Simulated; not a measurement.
# CaCd (Pm-3m): relaxing the cell for a phonon run

Task: relax CaCd (Pm-3m) tightly.

Method: DFT PBEsol, scalar-relativistic, plane waves, PAW; PAW set soft_1.

### Step 1. Set-up

It takes space group Pm-3m (No. 221, cubic). The conventional cell has a = 3.809 Å, b = 3.809 Å, c = 3.809 Å, α = 90.00°, β = 90.00°, γ = 90.00°. Ca has 8 Cd at 3.30 Å nearest. Cd has 8 Ca at 3.30 Å nearest. Farther neighbours are not listed.

Structure file:

```cif
data_structure
_symmetry_space_group_name_H-M 'Pm-3m'
_symmetry_Int_Tables_number 221
_cell_length_a 3.8093
_cell_length_b 3.8093
_cell_length_c 3.8093
_cell_angle_alpha 90.000
_cell_angle_beta 90.000
_cell_angle_gamma 90.000
_cell_volume 55.27
loop_
_atom_site_label
_atom_site_type_symbol
_atom_site_symmetry_multiplicity
_atom_site_Wyckoff_symbol
_atom_site_fract_x
_atom_site_fract_y
_atom_site_fract_z
_atom_site_occupancy
Ca1 Ca 1 a 0.00000 0.00000 0.00000 1
Cd1 Cd 1 b 0.50000 0.50000 0.50000 1
```

### Step 2. A coarse first look

A quick single point on a coarse mesh tells whether the cell has a gap and how far it is from rest, which sets the k mesh and smearing that follow.

File input.yaml:

```yaml
crystal:
  lattice:
    - [3.80926031, 0.0, 0.0]
    - [0.0, 3.80926031, 0.0]
    - [0.0, 0.0, 3.80926031]
  atoms:
    - { symbol: Ca, position: [0.0, 0.0, 0.0] }
    - { symbol: Cd, position: [0.5, 0.5, 0.5] }
kpoints:
  mp_grid: { grid: [6, 6, 6] }
hamiltonian:
  xc: pbesol
  pseudopotentials: { kind: paw, paw: { folder: soft_1 }, xc_functional: pbe }
scf:
  occupations: { method: gaussian, width: 0.1 }
output:
  forces: true
  stress: true
  eigenvalues: true
```

Launch:

```console
$ dft run input.yaml --threads 4 --pin off --max-ram 10240MiB --backend cpu --events-out ev --progress --plain --runs-dir out
```

Numbers of over 12 decimals in the logs are rounded to 6 here.

What it wrote:

```text
Engine: dft, aarch64-unknown-linux-gnu
Pseudopotentials: kind: paw
Pseudopotential: Ca, paw, valence charge 10, recommended cutoff 420 eV (normal), soft_1/Ca.paw
Pseudopotential: Cd, paw, valence charge 20, recommended cutoff 420 eV (normal), soft_1/Cd.paw
Functional definition: PBEsol
  exchange = pbesol_x
  correlation = pbesol_c
Crystal: 2 atoms, lattice volume = 55.274 Å³
[...]
--- Band table (eV; the first three rows and the last of 20) ---
  k-point 0: bands = [... 11 lower, 0.9499, 0.9499, 3.0841, 10.8835, 10.8835, 13.6470, 13.6470, 13.6470]
  k-point 1: bands = [... 11 lower, 0.9331, 0.9540, 3.4095, 10.1834, 10.9412, 12.6034, 12.6034, 13.1635]
  k-point 2: bands = [... 11 lower, 0.8997, 0.9622, 4.3568, 8.2106, 11.0672, 11.9188, 11.9188, 13.6479]
  k-point 19: bands = [... 11 lower, 1.1182, 1.1182, 8.7753, 8.7753, 8.7753, 9.3407, 13.5982, 13.5982]
[key lines of the parts left out:]
SCF converged after 8 iterations
Free energy (F): -9978.548124 eV
Fermi energy:    9.331387 eV
P = ⅓ Tr σ = -0.6485 GPa (-6.485 kbar)
```

Run time: 0.48 s. Hardware: 4 threads of Arm Neoverse V2, shared host; peak memory 0.3 GiB.

Numbers from this step:

| Property | Result |
| --- | --- |
| pressure | -0.6485 GPa |
| volume per atom | 27.64 Å³ |
| gap on the k-mesh | 0 eV |

The coarse mesh shows no gap and a pressure of -0.6 GPa.

### Step 3. Bringing the structure to rest

Harmonic phonons are second derivatives at a point where the forces vanish, and they are wanted at zero stress, so atoms and cell are relaxed first.

Edit input.yaml of step 2 so:

```diff
@@ -9,3 +9,3 @@
 kpoints:
-  mp_grid: { grid: [6, 6, 6] }
+  mp_grid: { grid: [12, 12, 12] }
 hamiltonian:
@@ -19 +19,6 @@
   eigenvalues: true
+relax:
+  adjacent_minimum: "off"
+  f_tol: 0.005
+  max_steps: 80
+  cell: { stress_tol: 0.05 }
```

What it wrote:

```text
[...]
Crystal: 2 atoms, lattice volume = 55.274 Å³
Basis set: ecut = 420 eV, 1045 PW (Γ), exchange–correlation on 54×54×54 points (8 copies of the dense FFT grid, shifted against one another)
Bands: 19, of which v1, the nominal top of the filled ones, is band 15 counted from 1 (14 counted from 0)
Symmetry: 48 space group operations
[...]
k-points: 84 of 1728
[...]
SCF iter   1: F=—  HF=-9979.980641 eV  |F-HF|=—  |Δ(HF+E_count)|=         —  Δρ=6.90e-2  dr2=4.38e0  ethr=3.10e-3  ⟨swp⟩=6.0  Hψ=8008  notcnv=0
[...]
SCF iter   8: F=-9978.577714 eV  HF=-9978.577714 eV  |F-HF|=9.96e-9  |Δ(HF+E_count)|=   2.05e-7  Δρ=6.61e-6  dr2=3.29e-8  ethr=3.33e-10  ⟨swp⟩=7.1  Hψ=7555  notcnv=0
SCF 1 converged in 8 iterations: F = -9978.577714 eV  dr2 = 3.29e-8
[...]
relax step   1: F+E_penalty+E_count = -9978.57771434 eV  Δ(F+E_penalty+E_count) = +0.000e0 eV  max|allowed force component| = 4.061e-28 eV/Å  Δτ_max = 0.0000 Å  P = -1.026 GPa  Ω = 55.274 Å³  (8 SCF iters, dr2 threshold 1.00e-7 eV, accepted)
Crystal: 2 atoms, lattice volume = 53.945 Å³
Basis set: ecut = 420 eV, 1021 PW (Γ), exchange–correlation on 54×54×54 points (8 copies of the dense FFT grid, shifted against one another)
[...]
iter 1 solved again at ethr=1.06e-5 eV; its pass at ethr=3.10e-3 eV (dr2=3.17e-3 eV) is discarded
[...]
SCF iter   6: F=-9978.583086 eV  HF=-9978.583086 eV  |F-HF|=1.42e-9  |Δ(HF+E_count)|=   8.79e-9  Δρ=5.97e-6  dr2=2.18e-8  ethr=6.67e-10  ⟨swp⟩=5.0  Hψ=5944  notcnv=0
SCF 2 converged in 6 iterations: F = -9978.583086 eV  dr2 = 2.18e-8
relax step   2: F+E_penalty+E_count = -9978.58308633 eV  Δ(F+E_penalty+E_count) = -5.372e-3 eV  max|allowed force component| = 1.039e-29 eV/Å  Δτ_max = 0.0000 Å  P = -0.234 GPa  Ω = 53.945 Å³  energy of the carried Pulay correction = +7.186e-5 eV  (6 SCF iters, dr2 threshold 2.00e-7 eV, accepted)
Crystal: 2 atoms, lattice volume = 53.565 Å³
[...]
SCF iter   5: F=-9978.583370 eV  HF=-9978.583370 eV  |F-HF|=1.58e-9  |Δ(HF+E_count)|=   1.36e-7  Δρ=6.54e-6  dr2=2.55e-8  ethr=4.55e-10  ⟨swp⟩=5.0  Hψ=6161  notcnv=0
SCF 3 converged in 5 iterations: F = -9978.583370 eV  dr2 = 2.55e-8
relax step   3: F+E_penalty+E_count = -9978.58336989 eV  Δ(F+E_penalty+E_count) = -2.836e-4 eV  max|allowed force component| = 5.522e-30 eV/Å  Δτ_max = 0.0000 Å  P = +0.013 GPa  Ω = 53.565 Å³  energy of the carried Pulay correction = +9.269e-5 eV  (5 SCF iters, dr2 threshold 1.36e-7 eV, accepted)
[...]
SCF iter   5: F=-9978.583272 eV  HF=-9978.583272 eV  |F-HF|=0.00e0  |Δ(HF+E_count)|=  2.46e-10  Δρ=1.13e-7  dr2=9.74e-12  ethr=1.00e-12  ⟨swp⟩=4.9  Hψ=7357  notcnv=0
SCF 4 converged in 5 iterations: F = -9978.583272 eV  dr2 = 9.74e-12
relax step   4: F+E_penalty+E_count = -9978.58327241 eV  Δ(F+E_penalty+E_count) = +9.748e-5 eV  max|allowed force component| = 5.391e-30 eV/Å  Δτ_max = 0.0000 Å  P = +0.014 GPa  Ω = 53.565 Å³  stress off target by 1.35e-2 GPa  SCF on the basis re-selected at this cell (its energy is not comparable with the rows above)  (5 SCF iters)
basis re-selected at this cell: Δ(F+E_penalty+E_count) = +9.748e-5 eV, ΔP = +0.000 GPa vs the last step (what re-selecting the basis moved, of the pressure what is left beyond the Pulay correction that the steps carried, after the strain that the cell walked since its last selection, with what the two solves' SCF thresholds leave and, on support functions, any second-order correction that the steps lacked; it is no m [...]
SCF converged after 5 iterations
Free energy (F): -9978.583272 eV
[...]
Internal energy: -9978.576278 eV  (E = F + TS)
E sigma→0 (E₀):  -9978.579775 eV
Entropy (-TS):   -0.006994 eV (-3.497 meV/atom)
Fermi energy:    9.735654 eV
[...]
--- Stress (GPa, compression-positive) ---
        0.013537       0.000000      -0.000000
        0.000000       0.013537       0.000000
       -0.000000       0.000000       0.013537
  P = ⅓ Tr σ = 0.0135 GPa (0.135 kbar)
--- Band table (eV; the first three rows and the last of 84) ---
  k-point 0: bands = [... 11 lower, 1.2940, 1.2940, 3.3524, 11.2654, 11.2654, 14.1316, 14.1316, 14.1316]
  k-point 1: bands = [... 11 lower, 1.2892, 1.2952, 3.4365, 11.1190, 11.2800, 13.5481, 13.5481, 13.8991]
  k-point 2: bands = [... 11 lower, 1.2761, 1.2985, 3.6876, 10.5760, 11.3210, 13.0432, 13.0432, 13.6492]
  k-point 83: bands = [... 11 lower, 1.4747, 1.4747, 9.0983, 9.0983, 9.0983, 9.8243, 14.1265, 14.1265]
--- Relaxed structure (3 steps of the walk, 3 accepted, 1 SCFs on fresh bases) ---
  F+E_penalty+E_count = -9978.58327241 eV   max|allowed force component| = 5.391e-30 eV/Å   (the final SCF, on the basis selected at the relaxed cell)
  cell:  # Å, volume = 53.5655 Å³
    - [3.769597, 0, 0]
    - [0, 3.769597, 0.0]
    - [0, 0.0, 3.769597]
  atoms:
    - { symbol: Ca, position: [0, 0, 0] }
    - { symbol: Cd, position: [0.5, 0.5, 0.5] }
```

It took 4.4 s on 4 threads; peak memory 0.4 GiB; 16 s of CPU time.

Step by step:

| step | energy less that of the first step (eV) | largest force component (eV/Å) | pressure (GPa) | volume (Å³) |
| --- | --- | --- | --- | --- |
| 1 | 0.0000 | 0.0000 | -1.03 | 55.27 |
| 2 | -0.0054 | 0.0000 | -0.23 | 53.94 |
| 3 | -0.0057 | 0.0000 | 0.01 | 53.57 |
| 4* | -0.0056 | 0.0000 | 0.01 | 53.57 |

Relaxation steps marked * repeat the geometry before them on a plane-wave basis chosen anew for their cell, so energy and pressure can jump there.

Forces are held to the 48 operations that the run works with; a distortion that breaks them can't arise in this run.

| conventional cell, symmetrised | before | after | change |
| --- | --- | --- | --- |
| a (Å) | 3.809 | 3.770 | -1.0 % |
| b (Å) | 3.809 | 3.770 | -1.0 % |
| c (Å) | 3.809 | 3.770 | -1.0 % |
| volume (Å³/atom) | 27.64 | 26.78 | -3.1 % |

Final coordinates:

```xyz
2
Lattice="3.7696 0.0000 0.0000 0.0000 3.7696 0.0000 0.0000 0.0000 3.7696" Properties=species:S:1:pos:R:3 pbc="T T T"
Ca    0.0000    0.0000    0.0000
Cd    1.8848    1.8848    1.8848
```

This step gave:

```yaml
pressure: 0.01354 GPa
volume_per_atom: 26.78 Å³
```

In this step the volume went from 27.64 to 26.78 Å³/atom.

### Step 4. Tight relaxation

Phonons need a cell at rest on their own settings, so the relaxation is repeated with tight tolerances on forces and stress, using the mesh and the filling of the phonon run that follows.

input.yaml, the sections that differ from step 3:

```yaml
crystal:
  lattice:
    - [3.7695974723, 0.0, 0.0]
    - [0.0, 3.7695974723, 0.0]
    - [0.0, 0.0, 3.7695974723]
  atoms:
    - { symbol: Ca, position: [0.0, 0.0, 0.0] }
    - { symbol: Cd, position: [0.5, 0.5, 0.5] }
scf:
  occupations: { method: methfessel_paxton, width: 0.2 }
relax:
  adjacent_minimum: "off"
  f_tol: 0.001
  max_steps: 60
  cell: { stress_tol: 0.01 }
# kpoints, hamiltonian, output: as in step 3
```

What it wrote:

```text
[...]
Crystal: 2 atoms, lattice volume = 53.565 Å³
Basis set: ecut = 420 eV, 1021 PW (Γ), exchange–correlation on 54×54×54 points (8 copies of the dense FFT grid, shifted against one another)
Bands: 19, of which v1, the nominal top of the filled ones, is band 15 counted from 1 (14 counted from 0)
[... 1 set-up line as in the run before ...]
[...]
k-points: 84 of 1728
[...]
k-point 83: bands = [... 11 lower, 1.4748, 1.4748, 9.0981, 9.0981, 9.0981, 9.8246, 14.1264, 14.1264]
--- Relaxed structure (1 steps of the walk, 1 accepted, 1 SCFs on fresh bases) ---
[...]
cell:  # Å, volume = 53.5655 Å³
    - [3.7695974723, 0.0, 0.0]
    - [0.0, 3.7695974723, 0.0]
    - [0.0, 0.0, 3.7695974723]
  atoms:
    - { symbol: Ca, position: [0.0, 0.0, 0.0] }
    - { symbol: Cd, position: [0.500000, 0.500000, 0.500000] }
[key lines of the parts left out:]
SCF converged after 6 iterations
Free energy (F): -9978.580221 eV
Fermi energy:    9.737833 eV
P = ⅓ Tr σ = 0.0039 GPa (0.039 kbar)
```

It took 2.5 s on 4 threads; peak memory 0.39 GiB; 9.2 s of CPU time.

Little changed from the start: no atom moved by 0.005 Å and no cell edge by 0.1 %.

This step gave:

```
pressure : 0.003930 GPa
```

The forces vanish by symmetry and the pressure is 0.004 GPa, within the tolerances set. The cell now holds 26.78 Å³/atom.

### Step 5. Summary of results

| Quantity | Value |
| --- | --- |
| space group after relaxation (within 0.01 Å) | Pm-3m |
| lattice constant a | 3.770 Å |
| lattice constant b | 3.770 Å |
| lattice constant c | 3.770 Å |
| volume per atom | 26.8 Å³ |

**Reading.** The forces vanish by symmetry and the pressure is 0.004 GPa, within the tolerances set. The cell now holds 26.78 Å³/atom. The relaxation keeps the symmetry of its start, so it says nothing on stability against lower symmetry. The PAW files were made for PBE and serve the other functionals too.

[Logs are printed without paths, hosts, clocks, repeated set-up lines and the standing remarks that a program may print on its own settings, such as how far it seeks lower states.]

[Hosts, paths, dates, database ids (printed as entryN), source tags and the programs' standing remarks are cut or masked in the printed files.]
